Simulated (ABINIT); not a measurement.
# Diamond (Fd-3m, 2 atoms a cell): a self-consistent loop beyond G0W0, cycle by cycle

How far does self-consistency move the gap of Diamond (Fd-3m, 2 atoms a cell)?

Calculated with ABINIT 10.8.3; PBE and many-body steps on it, plane waves.

**The experiments to reproduce.**

- Gap 5.47 eV: experimental band gap used as input; bulk crystal (quoted in “Enhanced Electron Emission Performance and Air‐Surface Stability in ScO‐Terminated Diamond for Thermionic Energy Converters”, 2024, pmc:11600692).

- Gap 5.5 eV: band gap, experimental literature value; bulk crystal (quoted in “Fermi level pinning by defects can explain the large reported carbon 1s binding energy variations in diamond”, 2019, arxiv:1902.02958).

This is a report of a sequence of runs, with most program output left out.

### 1. Starting point

It takes space group Fd-3m (No. 227, cubic). The conventional cell has a = 3.567 Å, b = 3.567 Å, c = 3.567 Å, α = 90.00°, β = 90.00°, γ = 90.00°. C has 4 C at 1.54 Å nearest.

The cell and positions come from the Crystallography Open Database and are kept as given unless a step says otherwise.

### 2. Empty states on the mesh, 8×8×8 mesh, 64 bands

This step: ABINIT 10.8.3; DFT, PBE, plane waves, norm-conserving pseudopotentials.

The sums over transitions need many empty states on a uniform mesh; this step solves for them.

Input file run.abi:

```
acell 3*1.0 Angstrom
rprim 
  -0.000000000000 1.783370000000 1.783370000000
  1.783370000000 -0.000000000000 1.783370000000
  1.783370000000 1.783370000000 0.000000000000
ntypat 1
znucl 6
natom 2
typat 1 1
xred 
  -0.000000000000 0.000000000000 0.000000000000
  0.250000000000 0.250000000000 0.250000000000
pp_dirpath "pseudos"
pseudos "C.upf"
ecut 37
ngkpt 8 8 8
nshiftk 1
shiftk 0 0 0
kptopt 1
chksymbreak 0
irdden 1
istwfk *1
nband 64
prtvol 0
optdriver 6
gwr_task "HDIAGO"
paral_kgb 0
occopt 1
indata_prefix "in"
outdata_prefix "out"
tmpdata_prefix "tmp"
```

Started as:

```bash
> OMP_NUM_THREADS=1 mpirun -n 4 abinit run.abi > log
```

Elapsed: 7.4 s, on 4 MPI ranks of Arm Neoverse V1, shared host; peak memory 0.28 GiB; 29 s of CPU time.

This step gave:

```
gap                                                           : 4.190 eV
k of the valence top                                          : 0, 0, 0
k of the conduction bottom                                    : 0.375, 0.375, 0
least direct gap                                              : 5.626 eV
k points computed                                             : 29
lowest point of the top converged band, above the valence top : 121.9261 eV
```

On this mesh the gap is 4.190 eV.

The density comes from a self-consistent run that is not shown.

### 3. Screening, 8×8×8 mesh, 56 bands, screening to 217.7 eV

The RPA dielectric matrix is built and inverted for each q.

This step: RPA screening on PBE, plane waves, norm-conserving pseudopotentials.

run.abi, as its differences from that of step 2:

```diff
@@ -20,10 +20,11 @@
 chksymbreak 0
-irdden 1
 istwfk *1
-nband 64
-prtvol 0
-optdriver 6
-gwr_task "HDIAGO"
-paral_kgb 0
 occopt 1
+irdwfk 1
+optdriver 3
+nband 56
+ecuteps 8
+inclvkb 2
+awtr 1
+symchi 1
 indata_prefix "in"
```

It took 32 s on 4 MPI ranks; peak memory 0.6 GiB; 2.1 min of CPU time.

This step gave:

```
ε∞ with local fields, on this mesh, along the program's q direction : 5.529
the same without local fields                                       : 5.948
plasma frequency                                                    : 31.18 eV
plane waves in the screening matrix                                 : 65
```

Local fields lower ε∞ by 7 %.

### 4. G0W0

The self-energy is evaluated for the states that the input lists, and the levels follow from it, in one-shot runs by the linearised quasiparticle equation.

This step: G0W0 on PBE, plane waves, norm-conserving pseudopotentials.

run.abi, as its differences from that of step 3:

```diff
@@ -23,8 +23,17 @@
 irdwfk 1
-optdriver 3
+optdriver 4
 nband 56
+gwcalctyp 0
+ecutsigx 37
+symsigma 1
+nkptgw 2
+kptgw 
+  0.0000000000 0.0000000000 0.0000000000
+  0.3750000000 0.3750000000 0.0000000000
+bdgw 
+  2 7
+  3 6
 ecuteps 8
-inclvkb 2
-awtr 1
-symchi 1
+irdscr 1
+ppmodel 1
 indata_prefix "in"
```

Elapsed: 4 s, on 4 MPI ranks; peak memory 0.56 GiB.

This step gave:

| Item | Value |
| --- | --- |
| G0W0 gap on the points computed | 5.424 eV |
| starting gap on the mesh | 4.190 eV |
| k of the valence top | 0, 0, 0 |
| k of the conduction bottom | 0.375, 0.375, 0 |
| Z at the valence top | 0.832 |
| Z at the conduction bottom | 0.842 |
| least direct G0W0 gap on the computed points | 7.356 eV |

The gap on the mesh goes from 4.19 eV to 5.42 eV, a correction of +1.23 eV.

### 5. Self-consistent COHSEX, cycle 1

This step: self-consistent COHSEX on PBE, plane waves, norm-conserving pseudopotentials.

Input file run.abi:

```
acell 3*1.0 Angstrom
rprim 
  -0.000000000000 1.783370000000 1.783370000000
  1.783370000000 -0.000000000000 1.783370000000
  1.783370000000 1.783370000000 0.000000000000
ntypat 1
znucl 6
natom 2
typat 1 1
xred 
  -0.000000000000 0.000000000000 0.000000000000
  0.250000000000 0.250000000000 0.250000000000
pp_dirpath "pseudos"
pseudos "C.upf"
ecut 37
ngkpt 8 8 8
nshiftk 1
shiftk 0 0 0
kptopt 1
chksymbreak 0
istwfk *1
occopt 1
irdwfk 1
optdriver 4
nband 56
gwcalctyp 27
ecutsigx 37
symsigma 0
nkptgw 29
kptgw 
  0.0000000000 0.0000000000 0.0000000000
  0.1250000000 0.0000000000 0.0000000000
  0.2500000000 0.0000000000 0.0000000000
  0.3750000000 0.0000000000 0.0000000000
  0.5000000000 0.0000000000 0.0000000000
  0.1250000000 0.1250000000 0.0000000000
  0.2500000000 0.1250000000 0.0000000000
  0.3750000000 0.1250000000 0.0000000000
  0.5000000000 0.1250000000 0.0000000000
  -0.3750000000 0.1250000000 0.0000000000
  -0.2500000000 0.1250000000 0.0000000000
  -0.1250000000 0.1250000000 0.0000000000
  0.2500000000 0.2500000000 0.0000000000
  0.3750000000 0.2500000000 0.0000000000
  0.5000000000 0.2500000000 0.0000000000
  -0.3750000000 0.2500000000 0.0000000000
  -0.2500000000 0.2500000000 0.0000000000
  0.3750000000 0.3750000000 0.0000000000
  0.5000000000 0.3750000000 0.0000000000
  -0.3750000000 0.3750000000 0.0000000000
  0.5000000000 0.5000000000 0.0000000000
  0.3750000000 0.2500000000 0.1250000000
  0.5000000000 0.2500000000 0.1250000000
  -0.3750000000 0.2500000000 0.1250000000
  0.5000000000 0.3750000000 0.1250000000
  -0.3750000000 0.3750000000 0.1250000000
  -0.2500000000 0.3750000000 0.1250000000
  -0.3750000000 0.5000000000 0.1250000000
  -0.2500000000 0.5000000000 0.2500000000
bdgw 
  1 18
  1 18
  1 18
  1 18
  1 18
  1 18
  1 18
  1 18
  1 18
  1 18
  1 18
  1 18
  1 18
  1 18
  1 18
  1 18
  1 18
  1 18
  1 18
  1 18
  1 18
  1 18
  1 18
  1 18
  1 18
  1 18
  1 18
  1 18
  1 18
ecuteps 8
irdscr 1
indata_prefix "in"
outdata_prefix "out"
tmpdata_prefix "tmp"
```

Wall time 3.1 min (4 MPI ranks); peak memory 1.6 GiB; 13 min of CPU time.

Numbers from this step:

```yaml
quasiparticle_gap_on_the_mesh: 6.328 eV
gap_of_the_density_functional_on_the_mesh: 4.190 eV
k_of_the_valence_top: 0, 0, 0
k_of_the_conduction_bottom: 0.375, 0.375, 0
z_at_the_valence_top: 1
z_at_the_conduction_bottom: 1
least_direct_quasiparticle_gap_on_the_computed_points: 8.048 eV
```

Against G0W0 in ABINIT (8×8×8 mesh, 56 bands, screening to 217.7 eV, Godby-Needs plasmon pole), the gap moves by +0.904 eV.

### 6. Screening, 8×8×8 mesh, 56 bands, screening to 217.7 eV

This step: RPA screening on PBE, plane waves, norm-conserving pseudopotentials.

Input file run.abi:

```
acell 3*1.0 Angstrom
rprim 
  -0.000000000000 1.783370000000 1.783370000000
  1.783370000000 -0.000000000000 1.783370000000
  1.783370000000 1.783370000000 0.000000000000
ntypat 1
znucl 6
natom 2
typat 1 1
xred 
  -0.000000000000 0.000000000000 0.000000000000
  0.250000000000 0.250000000000 0.250000000000
pp_dirpath "pseudos"
pseudos "C.upf"
ecut 37
ngkpt 8 8 8
nshiftk 1
shiftk 0 0 0
kptopt 1
chksymbreak 0
istwfk *1
occopt 1
irdwfk 1
optdriver 3
nband 56
ecuteps 8
inclvkb 2
awtr 1
symchi 1
gwcalctyp 27
nfreqre 1
nfreqim 0
mbpt_sciss 2.771 eV
nqptdm 1
qptdm 
  0 0 0
indata_prefix "in"
outdata_prefix "out"
tmpdata_prefix "tmp"
```

Run time: 2.1 s. Hardware: 4 MPI ranks; peak memory 0.16 GiB; 8.1 s of CPU time.

Numbers from this step:

* ε∞ with local fields, on this mesh, along the program's q direction: 4.670
* the same without local fields: 4.962
* plasma frequency: 31.18 eV
* plane waves in the screening matrix: 65

This screening uses the functional's bands under a rigid shift, the mean opening of the cycle before.

### 7. Screening, 8×8×8 mesh, 56 bands, screening to 217.7 eV

This step: RPA screening on PBE from quasiparticle energies and orbitals, plane waves, norm-conserving pseudopotentials.

run.abi, as its differences from that of step 6:

```diff
@@ -32,6 +32,33 @@
 nfreqim 0
-mbpt_sciss 2.771 eV
-nqptdm 1
+irdqps 1
+nqptdm 28
 qptdm 
-  0 0 0
+  0.1250000000 0.0000000000 0.0000000000
+  0.2500000000 0.0000000000 0.0000000000
+  0.3750000000 0.0000000000 0.0000000000
+  0.5000000000 0.0000000000 0.0000000000
+  0.1250000000 0.1250000000 0.0000000000
+  0.2500000000 0.1250000000 0.0000000000
+  0.3750000000 0.1250000000 0.0000000000
+  0.5000000000 0.1250000000 0.0000000000
+  -0.3750000000 0.1250000000 0.0000000000
+  -0.2500000000 0.1250000000 0.0000000000
+  -0.1250000000 0.1250000000 0.0000000000
+  0.2500000000 0.2500000000 0.0000000000
+  0.3750000000 0.2500000000 0.0000000000
+  0.5000000000 0.2500000000 0.0000000000
+  -0.3750000000 0.2500000000 0.0000000000
+  -0.2500000000 0.2500000000 0.0000000000
+  0.3750000000 0.3750000000 0.0000000000
+  0.5000000000 0.3750000000 0.0000000000
+  -0.3750000000 0.3750000000 0.0000000000
+  0.5000000000 0.5000000000 0.0000000000
+  0.3750000000 0.2500000000 0.1250000000
+  0.5000000000 0.2500000000 0.1250000000
+  -0.3750000000 0.2500000000 0.1250000000
+  0.5000000000 0.3750000000 0.1250000000
+  -0.3750000000 0.3750000000 0.1250000000
+  -0.2500000000 0.3750000000 0.1250000000
+  -0.3750000000 0.5000000000 0.1250000000
+  -0.2500000000 0.5000000000 0.2500000000
 indata_prefix "in"
```

Input file mrgscr.stdin:

```
2
merged
q0_SCR
out_SCR
1
```

Started as:

```bash
> OMP_NUM_THREADS=1 mpirun -n 4 abinit run.abi > log; mrgscr < mrgscr.stdin
```

Wall time 29 s (4 MPI ranks); peak memory 0.6 GiB.

This step gave:

```
plasma frequency                    : 31.18 eV
plane waves in the screening matrix : 65
```

This screening reads the quasiparticle levels of the cycle before.

### 8. Self-consistent COHSEX, cycle 2

The corrected levels of the last cycle go back in.

This step: self-consistent COHSEX on PBE, plane waves, norm-conserving pseudopotentials.

run.abi, as its differences from that of step 7:

```diff
@@ -23,14 +23,10 @@
 irdwfk 1
-optdriver 3
+optdriver 4
 nband 56
-ecuteps 8
-inclvkb 2
-awtr 1
-symchi 1
 gwcalctyp 27
-nfreqre 1
-nfreqim 0
-irdqps 1
-nqptdm 28
-qptdm 
+ecutsigx 37
+symsigma 0
+nkptgw 29
+kptgw 
+  0.0000000000 0.0000000000 0.0000000000
   0.1250000000 0.0000000000 0.0000000000
@@ -63,2 +59,35 @@
   -0.2500000000 0.5000000000 0.2500000000
+bdgw 
+  1 18
+  1 18
+  1 18
+  1 18
+  1 18
+  1 18
+  1 18
+  1 18
+  1 18
+  1 18
+  1 18
+  1 18
+  1 18
+  1 18
+  1 18
+  1 18
+  1 18
+  1 18
+  1 18
+  1 18
+  1 18
+  1 18
+  1 18
+  1 18
+  1 18
+  1 18
+  1 18
+  1 18
+  1 18
+ecuteps 8
+irdscr 1
+irdqps 1
 indata_prefix "in"
```

Started as:

```bash
> OMP_NUM_THREADS=1 mpirun -n 4 abinit run.abi > log
```

It took 3.1 min on 4 MPI ranks; peak memory 1.6 GiB.

This step gave:

* quasiparticle gap on the mesh: 6.651 eV
* gap of the density functional on the mesh: 4.190 eV
* k of the valence top: 0, 0, 0
* k of the conduction bottom: 0.375, 0.375, 0
* least direct quasiparticle gap on the computed points: 8.446 eV

Against the cycle before, the gap moves by +0.323 eV.

### 9. Screening, 8×8×8 mesh, 56 bands, screening to 217.7 eV

This step: RPA screening on PBE, plane waves, norm-conserving pseudopotentials.

Input file run.abi:

```
acell 3*1.0 Angstrom
rprim 
  -0.000000000000 1.783370000000 1.783370000000
  1.783370000000 -0.000000000000 1.783370000000
  1.783370000000 1.783370000000 0.000000000000
ntypat 1
znucl 6
natom 2
typat 1 1
xred 
  -0.000000000000 0.000000000000 0.000000000000
  0.250000000000 0.250000000000 0.250000000000
pp_dirpath "pseudos"
pseudos "C.upf"
ecut 37
ngkpt 8 8 8
nshiftk 1
shiftk 0 0 0
kptopt 1
chksymbreak 0
istwfk *1
occopt 1
irdwfk 1
optdriver 3
nband 56
ecuteps 8
inclvkb 2
awtr 1
symchi 1
gwcalctyp 27
nfreqre 1
nfreqim 0
mbpt_sciss 3.196 eV
nqptdm 1
qptdm 
  0 0 0
indata_prefix "in"
outdata_prefix "out"
tmpdata_prefix "tmp"
```

Run time: 2.1 s. Hardware: 4 MPI ranks; peak memory 0.16 GiB.

This step gave:

| Quantity | Value |
| --- | --- |
| ε∞ with local fields, on this mesh, along the program's q direction | 4.569 |
| the same without local fields | 4.846 |
| plasma frequency | 31.18 eV |
| plane waves in the screening matrix | 65 |

This screening uses the functional's bands under a rigid shift, the mean opening of the cycle before.

### 10. Screening, 8×8×8 mesh, 56 bands, screening to 217.7 eV

This step: RPA screening on PBE from quasiparticle energies and orbitals, plane waves, norm-conserving pseudopotentials.

run.abi, as its differences from that of step 9:

```diff
@@ -32,6 +32,33 @@
 nfreqim 0
-mbpt_sciss 3.196 eV
-nqptdm 1
+irdqps 1
+nqptdm 28
 qptdm 
-  0 0 0
+  0.1250000000 0.0000000000 0.0000000000
+  0.2500000000 0.0000000000 0.0000000000
+  0.3750000000 0.0000000000 0.0000000000
+  0.5000000000 0.0000000000 0.0000000000
+  0.1250000000 0.1250000000 0.0000000000
+  0.2500000000 0.1250000000 0.0000000000
+  0.3750000000 0.1250000000 0.0000000000
+  0.5000000000 0.1250000000 0.0000000000
+  -0.3750000000 0.1250000000 0.0000000000
+  -0.2500000000 0.1250000000 0.0000000000
+  -0.1250000000 0.1250000000 0.0000000000
+  0.2500000000 0.2500000000 0.0000000000
+  0.3750000000 0.2500000000 0.0000000000
+  0.5000000000 0.2500000000 0.0000000000
+  -0.3750000000 0.2500000000 0.0000000000
+  -0.2500000000 0.2500000000 0.0000000000
+  0.3750000000 0.3750000000 0.0000000000
+  0.5000000000 0.3750000000 0.0000000000
+  -0.3750000000 0.3750000000 0.0000000000
+  0.5000000000 0.5000000000 0.0000000000
+  0.3750000000 0.2500000000 0.1250000000
+  0.5000000000 0.2500000000 0.1250000000
+  -0.3750000000 0.2500000000 0.1250000000
+  0.5000000000 0.3750000000 0.1250000000
+  -0.3750000000 0.3750000000 0.1250000000
+  -0.2500000000 0.3750000000 0.1250000000
+  -0.3750000000 0.5000000000 0.1250000000
+  -0.2500000000 0.5000000000 0.2500000000
 indata_prefix "in"
```

mrgscr.stdin is that of step 7.

Started as:

```bash
> OMP_NUM_THREADS=1 mpirun -n 4 abinit run.abi > log; mrgscr < mrgscr.stdin
```

Run time: 30 s. Hardware: 4 MPI ranks; peak memory 0.6 GiB.

Numbers from this step:

* plasma frequency: 31.18 eV
* plane waves in the screening matrix: 65

This screening reads the quasiparticle levels of the cycle before.

### 11. Self-consistent COHSEX, cycle 3

This step: self-consistent COHSEX on PBE, plane waves, norm-conserving pseudopotentials.

run.abi, as its differences from that of step 10:

```diff
@@ -23,14 +23,10 @@
 irdwfk 1
-optdriver 3
+optdriver 4
 nband 56
-ecuteps 8
-inclvkb 2
-awtr 1
-symchi 1
 gwcalctyp 27
-nfreqre 1
-nfreqim 0
-irdqps 1
-nqptdm 28
-qptdm 
+ecutsigx 37
+symsigma 0
+nkptgw 29
+kptgw 
+  0.0000000000 0.0000000000 0.0000000000
   0.1250000000 0.0000000000 0.0000000000
@@ -63,2 +59,35 @@
   -0.2500000000 0.5000000000 0.2500000000
+bdgw 
+  1 18
+  1 18
+  1 18
+  1 18
+  1 18
+  1 18
+  1 18
+  1 18
+  1 18
+  1 18
+  1 18
+  1 18
+  1 18
+  1 18
+  1 18
+  1 18
+  1 18
+  1 18
+  1 18
+  1 18
+  1 18
+  1 18
+  1 18
+  1 18
+  1 18
+  1 18
+  1 18
+  1 18
+  1 18
+ecuteps 8
+irdscr 1
+irdqps 1
 indata_prefix "in"
```

Started as:

```bash
> OMP_NUM_THREADS=1 mpirun -n 4 abinit run.abi > log
```

It took 3.2 min on 4 MPI ranks; peak memory 1.6 GiB; 13 min of CPU time.

Numbers from this step:

- quasiparticle gap on the mesh: 6.705 eV
- gap of the density functional on the mesh: 4.190 eV
- k of the valence top: 0, 0, 0
- k of the conduction bottom: 0.375, 0.375, 0
- least direct quasiparticle gap on the computed points: 8.506 eV

Against the cycle before, the gap moves by +0.054 eV.

(Continued in part 2 of 2.)

[Paths, hosts, dates, memory and timing lines, banners, echoed tables and standing remarks are left out of the program output.]

[Logs are printed without paths, hosts, clocks, repeated set-up lines and the standing remarks that a program may print on its own settings, such as how far it seeks lower states.]

[Runs of the session that timed out or met a known fault of the program may be left out.]

[Hosts, paths, dates, database ids (printed as entryN), source tags and the programs' standing remarks are cut or masked in the printed files.]

[G0W0 gaps are taken among the corrected bands and points alone; a level outside them can change the order at an edge.]

[Where the unnamed code stands beside ABINIT at settings called matched, ABINIT's density can come from a denser mesh and the files from another edition; pairs whose starting gaps differed by over 0.03 eV were left out, so agreement reads better than it is.]
